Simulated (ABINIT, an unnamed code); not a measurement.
## PbSe (Clausthalite): G0W0 with ABINIT, start to end

Aim: the G0W0 gap of PbSe (Clausthalite) on LDA, step by step.

Main program and level: ABINIT 10.8.3; LDA and many-body steps on it, plane waves.

## 1. Starting point

The structure is cubic, space group Fm-3m (No. 225). Conventional cell: a = 6.121 Å, b = 6.121 Å, c = 6.121 Å, α = 90.00°, β = 90.00°, γ = 90.00°. Nearest to Pb lie 6 Se at 3.06 Å. Nearest to Se lie 6 Pb at 3.06 Å. Farther neighbours and most contacts between anions are not listed.

The cell and positions come from the Crystallography Open Database and are kept as given unless a step says otherwise. Spin-orbit coupling is left out unless a step names it.

## 2. Ground state

This step: ABINIT 10.8.3; DFT, LDA, plane waves, norm-conserving pseudopotentials.

The ground-state density comes first.

run.abi reads:

```
acell 3*1.0 Angstrom
rprim 
  -0.000000000000 3.060650000000 3.060650000000
  3.060650000000 -0.000000000000 3.060650000000
  3.060650000000 3.060650000000 -0.000000000000
ntypat 2
znucl 82 34
natom 2
typat 1 2
xred 
  0.000000000000 0.000000000000 0.000000000000
  0.500000000000 0.500000000000 0.500000000000
pp_dirpath "pseudos"
pseudos "Pb.upf, Se.upf"
ecut 48
ngkpt 6 6 6
nshiftk 1
shiftk 0 0 0
kptopt 1
chksymbreak 0
nband 28
occopt 1
tolvrs 1e-10
nstep 60
prtwf 0
optforces 0
optstress 0
indata_prefix "in"
outdata_prefix "out"
tmpdata_prefix "tmp"
```

On the command line:

```
OMP_NUM_THREADS=1 mpirun -n 4 abinit run.abi > log
```

Numbers of over 12 decimals in the logs are rounded to 6 here.

The program printed:

```text
.Version 10.8.3 of ABINIT. v10.8.2 released Aug 2026.

 Symmetries : space group Fm -3 m (#225); Bravais cF (face-center cubic)
================================================================================
 Values of the parameters that define the memory need of the present run
     intxc =       0    ionmov =       0      iscf =       7    lmnmax =       6
     lnmax =       6     mgfft =      54  mpssoang =       3    mqgrid =    3001
     natom =       2  nloc_mem =       1    nspden =       1   nspinor =       1
    nsppol =       1      nsym =      48    n1xccc =    2501    ntypat =       2
    occopt =       1   xclevel =       1
-    mband =          28        mffmem =           1         mkmem =           4
       mpw =        6168          nfft =      157464          nkpt =          16
================================================================================
  Rough estimation (10% accuracy) of disk space for files :
================================================================================

--------------------------------------------------------------------------------
------------- Echo of variables that govern the present computation ------------
--------------------------------------------------------------------------------
 -outvars: echo values of preprocessed input variables --------
            acell      1.8897261259E+00  1.8897261259E+00  1.8897261259E+00 Bohr

      chksymbreak           0
             ecut      4.80000000E+01 Hartree
-          fftalg         312

              ixc       -1012
              kpt      0.00000000E+00  0.00000000E+00  0.00000000E+00
                       1.66666667E-01  0.00000000E+00  0.00000000E+00
                       3.33333333E-01  0.00000000E+00  0.00000000E+00
                       5.00000000E-01  0.00000000E+00  0.00000000E+00
                       1.66666667E-01  1.66666667E-01  0.00000000E+00
                       3.33333333E-01  1.66666667E-01  0.00000000E+00
                       5.00000000E-01  1.66666667E-01  0.00000000E+00
                      -3.33333333E-01  1.66666667E-01  0.00000000E+00
                      -1.66666667E-01  1.66666667E-01  0.00000000E+00
   [... 5 further rows ...]
                      -3.33333333E-01  3.33333333E-01  1.66666667E-01
                      -3.33333333E-01  5.00000000E-01  1.66666667E-01
         kptrlatt        6    0    0      0    6    0      0    0    6
          kptrlen      4.90770878E+01
P           mkmem           4
            natom           2
            nband          28
            ngfft          54      54      54
             nkpt          16
            nstep          60
             nsym          48
           ntypat           2
              occ      2.000000  2.000000  2.000000  2.000000  2.000000  2.000000
                       2.000000  2.000000  2.000000  2.000000  2.000000  2.000000
                       2.000000  2.000000  2.000000  2.000000  2.000000  2.000000
                       2.000000  2.000000  2.000000  2.000000  2.000000  0.000000
                       0.000000  0.000000  0.000000  0.000000
        optforces           0
        optstress           0
            prtwf           0
            rprim     -0.0000000000E+00  3.0606500000E+00  3.0606500000E+00
[...]
spgroup         225

           tolvrs      1.00000000E-10

             xred      0.0000000000E+00  0.0000000000E+00  0.0000000000E+00
[...]
znucl       82.00000   34.00000

================================================================================

 chkinp: Checking input parameters for consistency.

================================================================================
== DATASET  1 ==================================================================
-   mpi_nproc: 4, omp_nthreads: 1 (-1 if OMP is not activated)

--- !DatasetInfo
iteration_state: {dtset: 1, }
dimensions: {natom: 2, nkpt: 16, mband: 28, nsppol: 1, nspinor: 1, nspden: 1, mpw: 6168, }
cutoff_energies: {ecut:  48.0, pawecutdg:  -1.0, }
electrons: {nelect:   4.60000000E+01, charge:   0.00000000E+00, occopt:   1.00000000E+00, tsmear:   1.00000000E-02, }

 Real(R)+Recip(G) space primitive vectors, cartesian coordinates (Bohr,Bohr^-1):
 R(1)=  0.0000000  5.7837903  5.7837903  G(1)= -0.0864485  0.0864485  0.0864485
 R(2)=  5.7837903  0.0000000  5.7837903  G(2)=  0.0864485 -0.0864485  0.0864485
 R(3)=  5.7837903  5.7837903  0.0000000  G(3)=  0.0864485  0.0864485 -0.0864485
 Unit cell volume ucvol=  3.8696136E+02 bohr^3
 Angles (23,13,12)=  6.00000000E+01  6.00000000E+01  6.00000000E+01 degrees

 getcut: wavevector=  0.0000  0.0000  0.0000  ngfft=  54  54  54
         ecut(hartree)=     48.000   => boxcut(ratio)=   2.11753

--- Pseudopotential description ------------------------------------------------
- Pb Generated using ONCVPSP code by D. R. Hamann
- 82.00000  22.00000  180309                  znucl, zion, pspdat
12 -1012 2 -1 1638                            pspcod,pspxc,lmax,lloc,mmax
     nproj     2     2     2
  pspatm : epsatm=   27.30978712
         --- l  ekb(1:nproj) -->
[...]
pspatm: atomic psp has been read  and splines computed

- Se Generated using ONCVPSP code by D. R. Hamann
- 34.00000  24.00000  180309                  znucl, zion, pspdat
12 -1012 2 -1 1198                            pspcod,pspxc,lmax,lloc,mmax
     nproj     2     2     2
  pspatm : epsatm=   25.89836092
         --- l  ekb(1:nproj) -->
[...]
2  -10.200299   -4.476278
 pspatm: atomic psp has been read  and splines computed

   2.44757481E+03                                ecore*ucvol(ha*bohr**3)
--------------------------------------------------------------------------------

_setup2: Arith. and geom. avg. npw (full set) are    6146.134    6146.124

================================================================================

--- !BeginCycle
iteration_state: {dtset: 1, }
solver: {iscf: 7, nstep: 60, nline: 4, wfoptalg: 0, }
tolerances: {tolvrs: 1.00E-10, }

     iter   Etot(hartree)      deltaE(h)  residm     vres2
 ETOT  1  -549.72946764146    -5.497E+02 1.586E+00 5.245E+01
 ETOT  2  -551.22309754386    -1.494E+00 4.446E-02 6.789E+01
 ETOT  3  -551.22831961562    -5.222E-03 1.969E-03 1.520E+01
 ETOT  4  -551.22987075778    -1.551E-03 1.525E-03 9.818E-02
 ETOT  5  -551.22988331902    -1.256E-05 8.331E-04 2.633E-02
 ETOT  6  -551.22988630873    -2.990E-06 4.175E-04 8.533E-04
 ETOT  7  -551.22988635266    -4.394E-08 1.835E-04 2.673E-04
 ETOT  8  -551.22988637254    -1.987E-08 8.371E-05 5.708E-06
 ETOT  9  -551.22988637293    -3.904E-10 3.563E-05 9.878E-08
 ETOT 10  -551.22988637299    -5.821E-11 2.755E-05 3.963E-11

 At SCF step   10       vres2   =  3.96E-11 < tolvrs=  1.00E-10 =>converged.

--- !ResultsGS
iteration_state: {dtset: 1, }
comment   : Summary of ground state results
lattice_vectors:
- [ -0.0000000,   5.7837903,   5.7837903, ]
- [  5.7837903,  -0.0000000,   5.7837903, ]
- [  5.7837903,   5.7837903,  -0.0000000, ]
lattice_lengths: [   8.17951,    8.17951,    8.17951, ]
lattice_angles: [ 60.000,  60.000,  60.000, ] # degrees, (23, 13, 12)
lattice_volume:   3.8696136E+02
convergence: {deltae: -5.821E-11, res2:  3.963E-11, residm:  2.755E-05, diffor:  0.000E+00, }
etotal    :  -5.51229886E+02
entropy   :   0.00000000E+00
fermie    :   2.49337712E-01
cartesian_stress_tensor: null
pressure_GPa: null
xred      :
- [  0.0000E+00,   0.0000E+00,   0.0000E+00, Pb]
- [  5.0000E-01,   5.0000E-01,   5.0000E-01, Se]
cartesian_forces: null
force_length_stats: {min: null, max: null, mean: null, }

 Integrated electronic density in atomic spheres:
 ------------------------------------------------
 Atom  Sphere_radius  Integrated_density
    1        2.00000         17.99440214
    2        2.00000         21.20853738
================================================================================

 ----iterations are completed or convergence reached----

 Mean square residual over all n,k,spin=   15.834E-08; max=  27.551E-06
 reduced coordinates (array xred) for    2 atoms
       0.000000000000      0.000000000000      0.000000000000
       0.500000000000      0.500000000000      0.500000000000
 rms dE/dt=  0.0000E+00; max dE/dt=  0.0000E+00; dE/dt below (all hartree)
    1       0.000000000000      0.000000000000      0.000000000000
    2       0.000000000000      0.000000000000      0.000000000000

 cartesian coordinates (angstrom) at end:
    1      0.000000     0.000000     0.000000
    2      3.060650     3.060650     3.060650
 length scales=  1.889726125908  1.889726125908  1.889726125908 bohr
              =  1.000000000000  1.000000000000  1.000000000000 angstroms
 prteigrs : about to open file out_EIG
 Fermi (or HOMO) energy (hartree) =   0.24934   Average Vxc (hartree)=  -0.38439
 Eigenvalues (hartree) for nkpt=  16  k points:
 kpt#   1, nband= 28, wtk=  0.00463, kpt=  0.0000  0.0000  0.0000 (reduced coord)
  -7.34388   -5.14031   -5.14031   -5.14031   -4.88703   -2.73883   -2.73883   -2.73883
  -1.49120   -1.49120   -1.49111   -1.49111   -1.49111   -0.36467   -0.36467   -0.36458
  -0.36458   -0.36458   -0.25096    0.01309    0.18190    0.18190    0.18190    0.41917
   0.41917    0.41917    0.48963    0.48963
 prteigrs : prtvol=0 or 1, do not print more k-points.

--- !EnergyTerms
iteration_state     : {dtset: 1, }
comment             : Components of total free energy in Hartree
kinetic             :  2.04793378723997E+02
hartree             :  1.99314374832237E+02
xc                  : -6.60260252723181E+01
Ewald energy        : -2.59808509956887E+02
psp_core            :  6.32511419639864E+00
local_psp           : -5.61113601004125E+02
non_local_psp       : -7.47146178922874E+01
total_energy        : -5.51229886372985E+02
total_energy_eV     : -1.49997293484235E+04
band_energy         : -8.98369574605240E+01

== END DATASET(S) ==============================================================
================================================================================

 -outvars: echo values of variables after computation  --------
           etotal     -5.5122988637E+02
            nband          28
             nkpt          16
          spgroup         225
 [... the other variables as echoed above ...]

 Calculation completed.
```

Run time: 30 s. Hardware: 4 MPI ranks of Arm Neoverse V1, shared host; peak memory 0.42 GiB; 2 min of CPU time.

This step gave:

| Item | Value |
| --- | --- |
| total energy | -14999.7293 eV |
| gap | 0.1888 eV |
| k of the valence top | 0.5, 0, 0 |
| k of the conduction bottom | 0.5, 0, 0 |
| least direct gap | 0.1888 eV |

The gap is direct, at (0.500, 0.000, 0.000).

[end of part 1 of 3]

[Paths, hosts, dates, memory and timing lines, banners, echoed tables and standing remarks are left out of the program output.]

[Logs are printed without paths, hosts, clocks, repeated set-up lines and the standing remarks that a program may print on its own settings, such as how far it seeks lower states.]

[Runs of the session that timed out or met a known fault of the program may be left out.]

[Hosts, paths, dates, database ids (printed as entryN), source tags and the programs' standing remarks are cut or masked in the printed files.]

[G0W0 gaps are taken among the corrected bands and points alone; a level outside them can change the order at an edge.]

[Where the unnamed code stands beside ABINIT at settings called matched, ABINIT's density can come from a denser mesh and the files from another edition; pairs whose starting gaps differed by over 0.03 eV were left out, so agreement reads better than it is.]
